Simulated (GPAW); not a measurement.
# Angle-resolved view of bilayer GaS, part 2 of 4

Aim: the bands that angle-resolved photoemission would see on bilayer GaS, and the vacuum level.

GPAW 26.7.0; DFT, PBEsol, PAW datasets of GPAW, plane waves, scalar-relativistic.

So far, gap on the k-mesh (eV): step 2 (the crystal that the slab is cut from) 1.45.

## (3) Relaxation

System of this step: GaS. The cell holds 8 atoms: 4 S and 4 Ga. Cell: a = 3.585 Å, b = 3.585 Å, c = 27.400 Å, α = 90.0°, β = 90.0°, γ = 120.0°. It derives from GaS. How the cell was made: sheets cut from a layered crystal; 2 sheets. Regions: L1, 1 atom (1 S); L2, 1 atom (1 Ga); L3, 1 atom (1 Ga); rest, 5 atoms (3 S and 2 Ga). Vacuum lies along c.

Levels and vacuum steps follow bond lengths, so the atoms are relaxed first.

run.py

```python
import json
import numpy as np
from ase import Atoms
from ase.parallel import paropen
from gpaw import GPAW, PW, FermiDirac, Mixer, MixerDif, setup_paths
from ase.constraints import FixAtoms
from ase.optimize import BFGS

setup_paths.insert(0, '.')
atoms = Atoms(['S', 'Ga', 'Ga', 'S', 'S', 'Ga', 'Ga', 'S'],
              cell=[[3.585, 0.0, 0.0], [-1.7925, 3.104701, 0.0], [0.0, 0.0, 27.4]],
              scaled_positions=[[0.333333, 0.666667, 0.726277], [0.666667, 0.333333, 0.686679], [0.666667, 0.333333, 0.596168], [0.333333, 0.666667, 0.556569], [0.666667, 0.333333, 0.443431], [0.333333, 0.666667, 0.403832], [0.333333, 0.666667, 0.313321], [0.666667, 0.333333, 0.273723]],
              pbc=(True, True, True))
params = dict(mode=PW(420),
              xc='PBEsol',
              kpts={'size': (6, 6, 1), 'gamma': True},
              occupations=FermiDirac(0.02),
              nbands=-8,
              maxiter=200,
              txt='gs.txt',
              mixer=Mixer(0.05, 8, 80))
atoms.calc = calc = GPAW(**params)
opt = BFGS(atoms, trajectory='relax.traj', logfile='relax.log')
done = opt.run(fmax=0.03, steps=45)
atoms.get_potential_energy()
ef = calc.get_fermi_level()
nk, ns = len(calc.get_ibz_k_points()), calc.get_number_of_spins()
out = dict(free=atoms.get_potential_energy(force_consistent=True), ef=ef, nel=calc.get_number_of_electrons(), cell=atoms.cell[:], frac=atoms.get_scaled_positions(wrap=False),
           eig=[[calc.get_eigenvalues(k, s) for k in range(nk)] for s in range(ns)], forces=atoms.get_forces(apply_constraint=False), done=bool(done))
out['v'] = calc.get_electrostatic_potential().mean(axis=(0, 1))
with paropen('out.json', 'w') as f:
    json.dump(out, f, default=lambda a: a.tolist())
```

Run with:

```
$ gpaw-setup -f PBEsol S > setup.log
$ gpaw-setup -f PBEsol Ga > setup.log
$ OMP_NUM_THREADS=1 mpirun -n 4 gpaw python run.py > run.log
```

Numbers of over 12 decimals in the logs are rounded to 6 here.

What it wrote:

```text
__  _  _
 | _ |_)|_||  |
 |__||  | ||/\| - 26.7.0

units:  Angstrom and eV
cores:  4
OpenMP: True

Versions:

Paths:

Git-hashes:

OMP_NUM_THREADS: 1

Environment variables:
  GPAW_CPUPY:          False
  GPAW_DEBUG:          False
  GPAW_MPI_BACKEND:    cgpaw
  GPAW_MPI_OPTIONS:    None
  GPAW_NO_C_EXTENSION: False
  GPAW_NO_GPU_MPI:     False
  GPAW_TRACE:          False
  GPAW_USE_GPUS:       False

Input parameters:
  mode=PW(ecut=420.0),
  kpts=MonkhorstPack(size=(6, 6, 1), gamma=True),
  maxiter=200,
  mixer=Pulay(name='pulay', nmaxold=8, beta=0.05, weight=80, sigma=0.015, g_ss=None),
  nbands=-8,
  occupations=Occupations(name='fermi-dirac', width=0.02, fixmagmom=False),
  xc=XC(name='PBEsol')

Diagonalizing LCAO Hamiltonian
Converting LCAO to pw mode

        S

           Ga

        S  Ga

        Ga S

        Ga

           S

Atoms  # Å, Bohr magnetons
|   | symbol |         x |        y |         z |    initial magnetic moments |
|---|--------|-----------|----------|-----------|-----------------------------|
| 0 |      S | -0.000002 | 2.069802 | 19.899990 | ( 0.0000,  0.0000,  0.0000) |
| 1 |     Ga |  1.792502 | 1.034899 | 18.815005 | ( 0.0000,  0.0000,  0.0000) |
| 2 |     Ga |  1.792502 | 1.034899 | 16.335003 | ( 0.0000,  0.0000,  0.0000) |
| 3 |      S | -0.000002 | 2.069802 | 15.249991 | ( 0.0000,  0.0000,  0.0000) |
| 4 |      S |  1.792502 | 1.034899 | 12.150009 | ( 0.0000,  0.0000,  0.0000) |
| 5 |     Ga | -0.000002 | 2.069802 | 11.064997 | ( 0.0000,  0.0000,  0.0000) |
| 6 |     Ga | -0.000002 | 2.069802 |  8.584995 | ( 0.0000,  0.0000,  0.0000) |
| 7 |      S |  1.792502 | 1.034899 |  7.500010 | ( 0.0000,  0.0000,  0.0000) |

Unit cell  # Å
| periodic |         x |        y |         z |   lengths |     angles |
|----------|-----------|----------|-----------|-----------|------------|
|      yes |  3.585000 | 0.000000 |  0.000000 |  3.585000 |  90.000000 |
|      yes | -1.792500 | 3.104701 |  0.000000 |  3.585000 |  90.000000 |
|      yes |  0.000000 | 0.000000 | 27.400000 | 27.400000 | 120.000001 |

Number of symmetries: 2
Symmetry operations  # r_c * U_cc + t_c -> r_c
|   | kind |            matrix            |
|---|------|------------------------------|
| 0 |  E   |  1, 0, 0,  0, 1, 0,  0, 0, 1 |
| 1 |  i   | -1, 0, 0,  0,-1, 0,  0, 0,-1 |

BZ-sampling:
  Number of BZ points: 36
  Number of IBZ points: 20

  Monkhorst-Pack size: [6, 6, 1]
  Monkhorst-Pack shift: [0.083333, 0.083333, 0.0]

K-points  # in reciprocal-cell coordinates
|     |                                coordinates |     weight |
|-----|--------------------------------------------|------------|
|   0 | (  0.00000000,   0.00000000,   0.00000000) | 0.02777778 |
|   1 | (  0.00000000,   0.16666667,   0.00000000) | 0.05555556 |
|   2 | (  0.00000000,   0.33333333,   0.00000000) | 0.05555556 |
|   3 | (  0.00000000,   0.50000000,   0.00000000) | 0.02777778 |
|   4 | (  0.16666667,  -0.33333333,   0.00000000) | 0.05555556 |
|   5 | (  0.16666667,  -0.16666667,   0.00000000) | 0.05555556 |
|   6 | (  0.16666667,   0.00000000,   0.00000000) | 0.05555556 |
|   7 | (  0.16666667,   0.16666667,   0.00000000) | 0.05555556 |
|   8 | (  0.16666667,   0.33333333,   0.00000000) | 0.05555556 |
|   9 | (  0.16666667,   0.50000000,   0.00000000) | 0.05555556 |
| ... |                                            |            |
|  19 | (  0.50000000,   0.50000000,   0.00000000) | 0.02777778 |

Plane wave coefficients: 6024
Cutoff: 420.0 eV

Spin-components: 1 (collinear spins)
Bands:           26
Projectors:      40
Spin-degeneracy: 2
Datatype:        complex128

  Storage: CPU
  Wave functions: 48_730_240 bytes (12_182_560 per core)
  Projectors: 50_604_480 bytes (12_651_120 per core)

Parallelization:
  kpt:    4
  domain: 1
  band:   1

Density:
  Valence electrons: 36.0
  Components: 1
  Grid points: [ 18  18 135]
  Charge: 0.0  # |e|

Potential:
  Grid points: [ 18  18 135]

species:
  S:
    name:    Sulfur
    Z:       16.0
    valence: 6
    core:    10
    charge:  0.0  # [|e|]
    compensation charges:
      type: gauss
      rc: 0.24  # [Å]
      lmax: 2
    cutoffs:
      filter: 1.77  # [Å]
      core: 1.66  # [Å]
    projectors
    | kind |    occ | energy [eV] | rcut [Å] |
    |------|--------|-------------|----------|
    |   3s |  2.000 |     -17.192 |    0.974 |
    |   3p |  4.000 |      -6.978 |    0.979 |
    |    s |        |      10.020 |    0.974 |
    |    p |        |      20.234 |    0.979 |
    |    d |        |       0.000 |    0.900 |

    Using partial waves for S as LCAO basis

  Ga:
    name:    Gallium
    Z:       31.0
    valence: 3
    core:    28
    charge:  0.0  # [|e|]
    compensation charges:
      type: gauss
      rc: 0.37  # [Å]
      lmax: 2
    cutoffs:
      filter: 2.06  # [Å]
      core: 4.17  # [Å]
    projectors
    | kind |    occ | energy [eV] | rcut [Å] |
    |------|--------|-------------|----------|
    |   4s |  2.000 |      -8.959 |    1.164 |
    |   4p |  1.000 |      -2.572 |    1.164 |
    |    s |        |      18.252 |    1.164 |
    |    p |        |      24.640 |    1.164 |
    |    d |        |       0.000 |    1.164 |

    Using partial waves for Ga as LCAO basis

Reference energy: -254738.538894  # eV

eigensolver:
  PPCG
  Converge bands: occupied
  niter=2

density mixing:
  Pulay-Mixer
  Linear mixing parameters: 0.05
  Old densities: 8
  Fourier metric: weight=80, sigma=0.015

occupation numbers:
  Fermi-Dirac:
    width: 0.0200  # eV

poisson solver:
  ecut: 3360.0  # eV

xc functional:
  name: PBEsol with 2 nearest neighbor stencil

Initialization done in: 2.732 s

convergence criteria:
- Maximum [total energy] change in last 3 cyles: 0.0005 eV / valence electron
- Maximum integral of absolute [dens]ity change: 0.0001 electrons / valence electron
- Maximum integral of absolute [eigenst]ate change: 4e-08 eV^2 / valence electron
maximum number of iterations: 200

SCF iterations
|iter     |     time |      energy | eigst |  dens |
|---------|----------|-------------|-------|-------|
|iter:   1|       0s |  -36.539461 | -0.21 |       |
|iter:   2|       2s |  -36.443594 | -1.64 | -0.93 |
|iter:   3|       4s |  -36.013238 | -2.01 | -0.97 |
|iter:   4|       5s |  -35.947905 | -2.49 | -1.19 |
|iter:   5|       7s |  -35.901339 | -2.24 | -1.34 |
|iter:   6|       9s |  -35.905188 | -3.07 | -1.63 |
|iter:   7|      11s |  -35.890954c| -3.05 | -1.93 |
|iter:   8|      12s |  -35.891589c| -4.26 | -2.50 |
|iter:   9|      14s |  -35.890881c| -4.41 | -2.52 |
|iter:  10|      16s |  -35.890903c| -5.55 | -3.32 |
[...]
Free energy:     -35.903177
  Extrapolated:    -35.903177

dipole moment: (-0.000410, -0.000710, -0.006264)  # |e|*Ang

Fermi level: 0.526
Eigenvalues  # (at kpt = [0.000, 0.000, 0.000])
| band index |      eig [eV] | occ [0-2] |
|------------|---------------|-----------|
[...]
|        ... |               |           |
[...]
Gap: 2.036 eV
Transition (v -> c):
  (s=0, k=0, n=17, [0.00, 0.00, 0.00]) -> (s=0, k=19, n=18, [0.50, 0.50, 0.00])
Direct/indirect transitions are different
Direct gap: 2.207 eV
Transition at: (s=0, k=0, n=17, [0.00, 0.00, 0.00])

Forces  # eV/Ang
|        x |        y |        z |
|----------|----------|----------|
[...]
Force computation time: 0.344  # s

        S

           Ga

        S  Ga

        Ga S

        Ga

           S

Atoms  # Å, Bohr magnetons
|   | symbol |        x |        y |         z |    initial magnetic moments |
|---|--------|----------|----------|-----------|-----------------------------|
| 0 |      S | 0.000001 | 2.069800 | 19.898521 | ( 0.0000,  0.0000,  0.0000) |
| 1 |     Ga | 1.792499 | 1.034901 | 18.800627 | ( 0.0000,  0.0000,  0.0000) |
| 2 |     Ga | 1.792499 | 1.034901 | 16.357866 | ( 0.0000,  0.0000,  0.0000) |
| 3 |      S | 0.000001 | 2.069800 | 15.261374 | ( 0.0000,  0.0000,  0.0000) |
| 4 |      S | 1.792499 | 1.034901 | 12.138626 | ( 0.0000,  0.0000,  0.0000) |
| 5 |     Ga | 0.000001 | 2.069800 | 11.042134 | ( 0.0000,  0.0000,  0.0000) |
| 6 |     Ga | 0.000001 | 2.069800 |  8.599373 | ( 0.0000,  0.0000,  0.0000) |
| 7 |      S | 1.792499 | 1.034901 |  7.501479 | ( 0.0000,  0.0000,  0.0000) |

Unit cell  # Å
| periodic |         x |        y |         z |   lengths |     angles |
|----------|-----------|----------|-----------|-----------|------------|
|      yes |  3.585000 | 0.000000 |  0.000000 |  3.585000 |  90.000000 |
|      yes | -1.792500 | 3.104701 |  0.000000 |  3.585000 |  90.000000 |
|      yes |  0.000000 | 0.000000 | 27.400000 | 27.400000 | 120.000001 |

Initialization done in: 0.513 s

convergence criteria:
- Maximum [total energy] change in last 3 cyles: 0.0005 eV / valence electron
- Maximum integral of absolute [dens]ity change: 0.0001 electrons / valence electron
- Maximum integral of absolute [eigenst]ate change: 4e-08 eV^2 / valence electron
maximum number of iterations: 200

SCF iterations
|iter     |     time |      energy | eigst |  dens |
|---------|----------|-------------|-------|-------|
|iter:   1|      71s |  -35.941612 | -2.79 |       |
|iter:   2|      73s |  -35.921521 | -3.99 | -2.07 |
|iter:   3|      74s |  -35.908099 | -3.56 | -2.29 |
[...]
|iter:   6|      80s |  -35.904318c| -4.59 | -2.89 |
|iter:   7|      81s |  -35.904308c| -6.11 | -3.03 |
|iter:   8|      83s |  -35.904209c| -5.40 | -3.05 |
|iter:   9|      85s |  -35.904207c| -6.79 | -3.59 |
|iter:  10|      86s |  -35.904200c| -6.43 | -3.64 |
|iter:  11|      88s |  -35.904200c| -7.56c| -4.19c|

Converged in 11 steps
SCF loop duration: 18.483 s (1.680 s/step)
Energy contributions relative to reference atoms: (reference = -254738.538894)

Energy contributions:
  Kinetic:          76.126891
  Coulomb:         -68.982349
  Zero:              0.243382
  External:          0.000000
  Xc:              -43.292124
  Entropy:          -0.000000
  Spinorbit:         0.000000
  ----------------------------
  Free energy:     -35.904200
  Extrapolated:    -35.904200

dipole moment: (-0.000112, -0.000194, -0.001713)  # |e|*Ang

Fermi level: 0.526
Eigenvalues  # (at kpt = [0.000, 0.000, 0.000])
| band index |      eig [eV] | occ [0-2] |
|------------|---------------|-----------|
[...]
|        ... |               |           |
[...]
Gap: 2.031 eV
Transition (v -> c):
  (s=0, k=0, n=17, [0.00, 0.00, 0.00]) -> (s=0, k=3, n=18, [0.00, 0.50, 0.00])
Direct/indirect transitions are different
Direct gap: 2.206 eV
Transition at: (s=0, k=0, n=17, [0.00, 0.00, 0.00])

Forces  # eV/Ang
|        x |        y |        z |
|----------|----------|----------|
[...]
Force computation time: 0.342  # s

        S

           Ga

        S  Ga

        Ga S

        Ga

           S

Atoms  # Å, Bohr magnetons
|   | symbol |        x |        y |         z |    initial magnetic moments |
|---|--------|----------|----------|-----------|-----------------------------|
| 0 |      S | 0.000001 | 2.069800 | 19.898964 | ( 0.0000,  0.0000,  0.0000) |
| 1 |     Ga | 1.792499 | 1.034901 | 18.800111 | ( 0.0000,  0.0000,  0.0000) |
| 2 |     Ga | 1.792499 | 1.034901 | 16.358765 | ( 0.0000,  0.0000,  0.0000) |
| 3 |      S | 0.000001 | 2.069800 | 15.261346 | ( 0.0000,  0.0000,  0.0000) |
| 4 |      S | 1.792499 | 1.034901 | 12.138654 | ( 0.0000,  0.0000,  0.0000) |
| 5 |     Ga | 0.000001 | 2.069800 | 11.041235 | ( 0.0000,  0.0000,  0.0000) |
| 6 |     Ga | 0.000001 | 2.069800 |  8.599889 | ( 0.0000,  0.0000,  0.0000) |
| 7 |      S | 1.792499 | 1.034901 |  7.501036 | ( 0.0000,  0.0000,  0.0000) |

Unit cell  # Å
| periodic |         x |        y |         z |   lengths |     angles |
|----------|-----------|----------|-----------|-----------|------------|
|      yes |  3.585000 | 0.000000 |  0.000000 |  3.585000 |  90.000000 |
|      yes | -1.792500 | 3.104701 |  0.000000 |  3.585000 |  90.000000 |
|      yes |  0.000000 | 0.000000 | 27.400000 | 27.400000 | 120.000001 |

Initialization done in: 0.532 s

convergence criteria:
- Maximum [total energy] change in last 3 cyles: 0.0005 eV / valence electron
- Maximum integral of absolute [dens]ity change: 0.0001 electrons / valence electron
- Maximum integral of absolute [eigenst]ate change: 4e-08 eV^2 / valence electron
maximum number of iterations: 200

SCF iterations
|iter     |     time |      energy | eigst |  dens |
|---------|----------|-------------|-------|-------|
|iter:   1|      90s |  -35.904289c| -5.57 |       |
|iter:   2|      92s |  -35.904286c| -7.21 | -3.59 |
|iter:   3|      94s |  -35.904277c| -6.72 | -3.63 |
|iter:   4|      95s |  -35.904274c| -7.24 | -3.87 |
|iter:   5|      97s |  -35.904273c| -7.29 | -4.09c|
|iter:   6|      99s |  -35.904272c| -7.73c| -4.26c|

Converged in 6 steps
SCF loop duration: 9.829 s (1.638 s/step)
Energy contributions relative to reference atoms: (reference = -254738.538894)

Energy contributions:
  Kinetic:          76.039420
  Coulomb:         -68.910465
  Zero:              0.243361
  External:          0.000000
  Xc:              -43.276588
  Entropy:          -0.000000
  Spinorbit:         0.000000
  ----------------------------
  Free energy:     -35.904272
  Extrapolated:    -35.904272

dipole moment: (0.000151, 0.000262, 0.002315)  # |e|*Ang

Fermi level: 0.526
Eigenvalues  # (at kpt = [0.000, 0.000, 0.000])
| band index |      eig [eV] | occ [0-2] |
|------------|---------------|-----------|
[...]
|        ... |               |           |
[...]
|         18 |         1.826 |     0.000 |
|         19 |         2.202 |     0.000 |
|         20 |         2.897 |     0.000 |
|         21 |         3.001 |     0.000 |
|         22 |         4.686 |     0.000 |
|         23 |         4.686 |     0.000 |
|         24 |         4.742 |     0.000 |
|         25 |         4.742 |     0.000 |

Gap: 2.032 eV
Transition (v -> c):
  (s=0, k=0, n=17, [0.00, 0.00, 0.00]) -> (s=0, k=3, n=18, [0.00, 0.50, 0.00])
Direct/indirect transitions are different
Direct gap: 2.210 eV
Transition at: (s=0, k=0, n=17, [0.00, 0.00, 0.00])

Forces  # eV/Ang
|        x |        y |        z |
|----------|----------|----------|
| -0.00002 |  0.00001 |  0.01960 |  # S    0
|  0.00002 | -0.00001 |  0.00696 |  # Ga   1
|  0.00002 | -0.00001 |  0.01511 |  # Ga   2
| -0.00002 |  0.00001 |  0.00165 |  # S    3
|  0.00002 | -0.00001 | -0.00165 |  # S    4
| -0.00002 |  0.00001 | -0.01511 |  # Ga   5
| -0.00002 |  0.00001 | -0.00696 |  # Ga   6
|  0.00002 | -0.00001 | -0.01960 |  # S    7

Force computation time: 0.366  # s
```

The job ended after 1.8 min (4 MPI ranks of Intel Xeon Platinum 8259CL at 2.50GHz (Skylake/Cascade Lake), shared host; 7.1 min of CPU time).

Step by step:

| step | energy less that of the first step (eV) | largest force (eV/Å) |
| --- | --- | --- |
| 1 | 0.0000 | 0.3748 |
| 2 | -0.0072 | 0.2484 |
| 3 | -0.0121 | 0.0563 |
| 4 | -0.0123 | 0.0537 |
| 5 | -0.0133 | 0.0336 |
| 6 | -0.0134 | 0.0196 |

The atoms that moved most (Å):

| atom | dx | dy | dz | length |
| --- | --- | --- | --- | --- |
| Ga3 | 0.000 | 0.000 | 0.024 | 0.024 |
| Ga6 | 0.000 | 0.000 | -0.024 | 0.024 |
| Ga7 | 0.000 | 0.000 | 0.015 | 0.015 |
| Ga2 | 0.000 | 0.000 | -0.015 | 0.015 |
| S5 | 0.000 | 0.000 | -0.011 | 0.011 |
| S4 | 0.000 | 0.000 | 0.011 | 0.011 |

The relaxed structure:

```xyz
8
Lattice="3.5850 0.0000 0.0000 -1.7925 3.1047 0.0000 0.0000 0.0000 27.4000" Properties=species:S:1:pos:R:3
S     0.0000    2.0698   19.8990
Ga    1.7925    1.0349   18.8001
Ga    1.7925    1.0349   16.3588
S     0.0000    2.0698   15.2613
S     1.7925    1.0349   12.1387
Ga    0.0000    2.0698   11.0412
Ga    0.0000    2.0698    8.5999
S     1.7925    1.0349    7.5010
```

A gap read on the k-mesh alone can miss the band edges.

This step gave:

```yaml
free_energy: -35.90 eV
fermi_energy: 0.5263 eV
gap_on_the_k_mesh: 2.032 eV
ionisation_potential_upper_face: 6.020 eV
upper_vacuum_level_less_the_lowest_empty_level_kohn_sham_affinity: 3.988 eV
ionisation_potential_lower_face: 6.020 eV
```

The relaxation ends 1.7 meV an atom lower, with a reported largest force of 0.020 eV/Å.

(Continued in part 3 of 4.)

[Logs are printed without paths, hosts, clocks, repeated set-up lines and the standing remarks that a program may print on its own settings, such as how far it seeks lower states.]

[Hosts, paths, dates, database ids (printed as entryN), source tags and the programs' standing remarks are cut or masked in the printed files.]

[Maps of the electrostatic potential energy from the unnamed code leave out the sawtooth potential of an applied field or a dipole correction, so their vacuum need not be flat; work functions include it.]
